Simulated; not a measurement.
# The substitutional impurity C_Li in LiF (Fm-3m) at charge −1, part 2 of 2

How does the lattice of LiF (Fm-3m) respond to C_Li at charge −1, and which states lie at the filling edge? The model is a cell of 54 host atoms with 1 Li taken out and 1 C put in.

Plane-wave PAW DFT, PBEsol; relaxation and single points of a defect supercell at fixed charge in a uniform background.

So far. Step 2 (Relaxation, PBEsol): Among the atoms that came to bonding distance: F46–C51 1.46 Å (from 2.00).

## 3. Single point

Level of this step: plane-wave PAW DFT, PBEsol; single point of a charged defect supercell on the structure relaxed with PBEsol; PAW set soft_1.

The relaxed structure is kept and the sampling changed to a 2×2×2 shifted mesh. This run also reports how far each state near the gap is spread, and the spin density at the nuclei.

The sampling is now a 2×2×2 shifted mesh.

File qm1_M2.point/input.yaml:

```yaml
crystal:
  checkpoint: "../qm1_M2.relax.run"
  host: checkpoint
total_charge: -1
basis:
  ecutwfc: 420
  xc_grid: 2
hamiltonian:
  xc: pbesol
  pseudopotentials: { kind: paw, paw: { folder: soft_1 }, xc_functional: pbe }
kpoints:
  mp_grid: { grid: [2, 2, 2], shift: [0.5, 0.5, 0.5] }
magnetization:
  spin_polarized: true
  initial_magnetization: 2
  spin_locking: { lock_magnetization: hard }
scf:
  occupations: { method: fermi_dirac, width: 0.01 }
  max_iter: 60
output:
  forces: true
  eigenvalues: true
  charged_corrections:
    epsilon: 2.09
    static_epsilon: 9.46
    defect_position: [0.666667, 0.666667, 0.333333]
  eigenstates: { localisation: true }
  populations: true
  efg: {}
checkpoint:
  read: "../qm1_M2.relax.run"
  write: "../qm1_M2.point.run"
  compress: false
  write_wavefunctions: false
  write_every: 100000
```

Started as:

```sh
> dft run input.yaml --threads 4 --pin off --max-ram 7536MiB --backend cpu --events-out ev --progress --plain --runs-dir out
```

Numbers of over 12 decimals in the logs are rounded to 6 here.

The program printed:

```text
[...]
crystal.checkpoint: the structure is that of <dir>, a `relax` run, at its step 19: its result, under pbesol at a charge of -1 e; 54 atoms read, 0 with a starting moment; crystal.structure_sha256 for this input is
[...]
Crystal: 54 atoms, lattice volume = 434.138 Å³
Basis set: ecut = 420 eV, 8441 PW (Γ), exchange–correlation on 120×120×120 points (8 copies of the dense FFT grid, shifted against one another)
Bands: 191, of which v1, the nominal top of the filled ones, is band 136 counted from 1 (135 counted from 0)
Symmetry: 1 space group operations
[...]
k-points: 4 of 8 (time reversal used)
[...]
Starting moments: Σ|m| = 2 μB on 54 of 54 sites; this step starts from the density that it was given
[...]
SCF iter   6: F=-27204.061189 eV  HF=-27204.061189 eV  |F-HF|=1.18e-9  |Δ(HF+E_count)|=   7.50e-9  Δρ=1.10e-6 (↑1.04e-6 ↓1.10e-6)  dr2=1.53e-8  dr2_m=4.07e-10  M=2.000 μB ∫|m|=2.037 μB  ethr=3.68e-11  ⟨swp⟩=14.0  Hψ=7722  notcnv=0
SCF 1 converged in 6 iterations: F = -27204.061189 eV  dr2 = 1.53e-8
[...]
SCF converged after 6 iterations
Stability checked in part: among states of this total moment the steps that led to this state did not find it unstable. No probe was made; neither looks for a lower state of another moment (fixed_total_moment; see scf.lower_state_search)
Magnetization: 2.0000 μB (137.0000 up, 135.0000 down)
Absolute magnetization: 2.0386 μB (∫|ρ↑−ρ↓|, with the PAW one-centre terms)
[...]
Per-site moments (μB) at R_I (Å): [(-0.000109847, 0.740889), (9.132514593992048e-5, 0.793184), (0.000139742, 0.806484), [... 51 left out ...]
Free energy (F): -27204.061189 eV
[...]
Internal energy: -27204.061189 eV  (E = F + TS)
E sigma→0 (E₀):  -27204.061189 eV
Fermi energy:    6.556781 (↑ 7.944862, ↓ 5.352700) eV
[...]
--- Forces (eV/Å), atoms counted from 1 ---
  atom   1  Li    -0.00039546    -0.00969135    -0.01401862
  atom   2  F     -0.00331660    -0.00217708     0.00012312
  [... 10 atoms left out ...]
  atom  13  Li     0.00803777     0.00194353    -0.00169536
  [... 14 atoms left out ...]
  atom  28  F      0.00209510     0.00283006     0.00959242
  [... 3 atoms left out ...]
  atom  32  F      0.00069381     0.00604566     0.00331249
  atom  33  Li    -0.00188593    -0.00323108    -0.00249357
  atom  34  F     -0.00962176    -0.00129277    -0.00833513
  [... 4 atoms left out ...]
  atom  39  Li    -0.00242371     0.00406276     0.00625151
  [... 4 atoms left out ...]
  atom  44  F      0.01787434     0.00807076     0.00594384
  [... 1 atom left out ...]
  atom  46  F      0.00303582    -0.04977723     0.05483533
  [... 3 atoms left out ...]
  atom  50  F     -0.00182924     0.02120361     0.02481983
  atom  51  C     -0.00324255     0.05045180    -0.07153242
  [... 3 atoms left out ...]
  max |Σ_I F_I| component: 1.00e-5 eV/Å
--- PAW observables at the nuclei: V_zz in 10²¹ V/m², potentials from the cell's mean, atoms counted from 1 ---
  [... 24 lines on atoms farther from the defect left out ...]
  atom  13  Li V_zz =    -0.052816   η = 0.7619   by run symmetry: allowed
            electrostatic potential = -166.623692 V   contact ρ = 92.991376 e/Å³   contact ρ_s (e/Å³): all electrons +0.001067, valence +0.001109
  [... 28 lines on atoms farther from the defect left out ...]
  atom  28  F  V_zz =    -2.398987   η = 0.2017   by run symmetry: allowed
[...]
atom  32  F  V_zz =    -2.130141   η = 0.0862   by run symmetry: allowed
[...]
atom  33  Li V_zz =    -0.041297   η = 0.5123   by run symmetry: allowed
[...]
atom  34  F  V_zz =    -2.763283   η = 0.0627   by run symmetry: allowed
[...]
atom  39  Li V_zz =    -0.053603   η = 0.7662   by run symmetry: allowed
[...]
atom  44  F  V_zz =    -2.785620   η = 0.0511   by run symmetry: allowed
[...]
atom  46  F  V_zz =   +14.864274   η = 0.0462   by run symmetry: allowed
[...]
atom  50  F  V_zz =    -3.781598   η = 0.0282   by run symmetry: allowed
[...]
atom  51  C  V_zz =    +6.020310   η = 0.0541   by run symmetry: allowed
[...]
--- Charged-cell corrections in eV (Makov–Payne, q = -1.000 e, ε = 2.090 of the electrons, 9.460 with the ions) ---
[...]
E_corr1          = +1.314032  (monopole, q²α_M/2εL)
  F Makov-Payne    = n/a  (the rows are of the electrons' constant alone; dft place-levels tells what screens the charge)
[...]
--- Band table (eV; the first three rows and the last of 8) ---
[...]
[... further k-points left out ...]
--- Löwdin populations: 54 sites ---
  site symbol       q [e]    m [muB]
     0     Li      2.2249     0.0000
     1      F      7.7227     0.0000
  [... 10 atoms left out ...]
    12     Li      2.2269     0.0002
  [... 14 atoms left out ...]
    27      F      7.7266     0.0100
  [... 3 atoms left out ...]
    31      F      7.7308     0.0011
    32     Li      2.2212     0.0006
    33      F      7.7221     0.0211
  [... 4 atoms left out ...]
    38     Li      2.2269     0.0003
  [... 4 atoms left out ...]
    43      F      7.7222     0.0211
  [... 1 atom left out ...]
    45      F      7.3161     0.0962
  [... 3 atoms left out ...]
    49      F      7.7163     0.0040
    50      C      4.3863     1.7684
  [... 3 atoms left out ...]
  spilling = 0.006012 (of n_electrons = 272.000000)
```

Elapsed: 57 s, on 4 threads of Arm Neoverse V1, shared host; peak memory 1.9 GiB.

Reading the cycles: dr2 is the Hartree energy of the density residual (eV), the measure of convergence; HF is the Harris–Foulkes estimate of the energy, which meets the free energy F at convergence.

Under PBEsol at a 2×2×2 shifted mesh the largest force component on this structure is 0.07 eV/Å.

States next to the filling edge at the first k-point, on the run's own zero (eigenstates.tsv). The participation number counts the atoms that a state is spread over, of 54; bands count from 0.

```
spin  band  energy (eV)  occupation  participation  largest share on  share
down   129        1.031        1.00           12.0               F34   0.14
down   130        1.081        1.00           11.7               F32   0.21
down   131        1.118        1.00            9.5               F28   0.21
down   132        1.161        1.00           12.2               F18   0.15
down   133        1.266        1.00            5.8               F42   0.31
down   134        2.804        1.00            3.5               C51   0.48
down   135        7.654        0.00            2.4               C51   0.63
down   136        7.847        0.00            2.2               C51   0.66
down   137       10.485        0.00           49.2                F6   0.04
down   138       11.321        0.00           13.1               C51   0.23
down   139       11.520        0.00           49.4               C51   0.05
  up   131        1.095        1.00           10.2               F28   0.19
  up   132        1.137        1.00           11.7               F18   0.17
  up   133        1.229        1.00            7.1               F42   0.29
  up   134        1.823        1.00            4.7               F50   0.33
  up   135        5.408        1.00            2.2               C51   0.66
  up   136        5.456        1.00            2.0               C51   0.70
  up   137       10.416        0.00           38.0               C51   0.09
  up   138       10.735        0.00            7.8               C51   0.31
  up   139       11.469        0.00           50.0               F26   0.03
  up   140       11.746        0.00           42.2                F8   0.04
  up   141       11.816        0.00           41.0               F10   0.05
```

Under PBEsol at the first k-point of a 2×2×2 shifted mesh, the highest filled state is spin up, spread over 2 of 54 atoms, and the lowest empty one, 2.20 eV above it, is spin down, spread over 2 of 54 atoms.

Valence electrons by atom (Löwdin), nearest atoms first, with the excess over far atoms of the same element, which can also hold differences between inequivalent host sites (the log counts sites from 0):

```
atom  distance from the centre (Å)  electrons  excess
 C51                          1.27      4.386       -
 F32                          2.11      7.731   0.008
 F28                          2.18      7.727   0.004
 F44                          2.23      7.722   0.000
 F34                          2.23      7.722   0.000
 F50                          2.27      7.716  -0.006
 F46                          2.46      7.316  -0.406
Li39                          2.69      2.227   0.003
```

The largest moments in the atoms' spheres: C51 0.64, F46 0.10, F34 0.02, F44 0.02, Li15 0.02, F8 0.01 μB.

Isotropic hyperfine couplings from the contact spin densities (Fermi contact term with core polarisation, no dipolar part), the largest:

```
atom  isotope  distance from the centre (Å)  contact spin density (e/Å³)  A (MHz)
 F34      19F                          2.23                        0.362    113.0
 F44      19F                          2.23                        0.359    111.8
  F8      19F                          3.54                        0.239     74.5
 F52      19F                          3.54                        0.238     74.3
 F28      19F                          2.18                        0.206     64.3
 C51      13C                          1.27                        0.407     33.9
 F46      19F                          2.46                        0.106     33.2
 F50      19F                          2.27                      -0.0867    -27.0
Li15      7Li                          2.95                        0.180     23.1
 F10      19F                          4.41                       0.0378     11.8
```

From the caveats of place-levels on the PBEsol run of this state at a 2×2×2 shifted mesh, each cut to its opening words:

- charge −1 (2 μB): its alignment with the host at atomic sites is doubtful: the cell is too small to show whether the defect's potential has decayed: take a larger one
- charge −1 (2 μB): the far atoms show a dipole or second moment of the defect's charge, for which the correction takes or leaves out 0.628 eV: further moments aren't read, and [...]

## 4. What came out

```yaml
charge: −1
total_moment: 2.00 μB, locked in the input
energy_gained_in_the_first_finished_relaxation_of_this_state_as_set_up: 4.25 eV, from the randomly displaced start
largest_displacement_from_the_ideal_sites: 1.27 Å
neighbours_of_c51: F 1.46, Li 2.03, Li 2.21, Li 2.22, F 2.35, F 2.61, F 2.61, Li 2.66 Å
correction_by_place_levels_image_charge_and_alignment_pbesol: 0.22 eV
move_of_c51_off_its_site: 1.27 Å
highest_filled_state_at_the_first_k_point: spin up, spread over 2 of 54 atoms
lowest_empty_state_at_the_first_k_point: 2.20 eV above it, spin down, spread over 2 of 54 atoms
largest_contact_hyperfine_coupling: 113 MHz (19F, F34)
```

At charge −1 the cell relaxes by 4.25 eV from its start (a figure that depends in part on that start) in its first finished relaxation; after the last one (PBEsol) atoms stand up to 1.27 Å from the ideal sites; at the first k-point the highest filled state is spread over 2 of 54 atoms and the lowest empty one lies 2.20 eV above it. place-levels (PBEsol) holds charge −1 at 2 μB (lowest) and 0 μB (1.23 eV over the lowest), and puts (0/−1) at 4.95 eV above the valence top, with a gap of 9.06 eV. The energy fell by 4.247 eV from the randomly displaced start; against the sites as typed, C51 ends farthest off, by 1.27 Å, once the mean shift is taken out. C51 ends 1.27 Å from where it was put, so the defect's name tells the start alone. Against a neutral run at the same places, place-levels reads the difference in charge as narrow (0.80 Å where it is widest against the cell, wide from 1.20 Å); the carrier so read can be that of either run. What this leaves open: the images are only 8.5 Å apart; PBEsol makes the gap too small and tends to spread out bound carriers.

[Logs are printed without paths, hosts, clocks, repeated set-up lines and the standing remarks that a program may print on its own settings, such as how far it seeks lower states.]

[Hosts, paths, dates, database ids (printed as entryN), source tags and the programs' standing remarks are cut or masked in the printed files.]

[A defect's name tells the site on which it was built; relaxed atoms can leave that site.]

[For some hosts the program warned that the k-mesh of the response run may be too coarse for force constants and the static dielectric constant; such warnings are not shown here.]
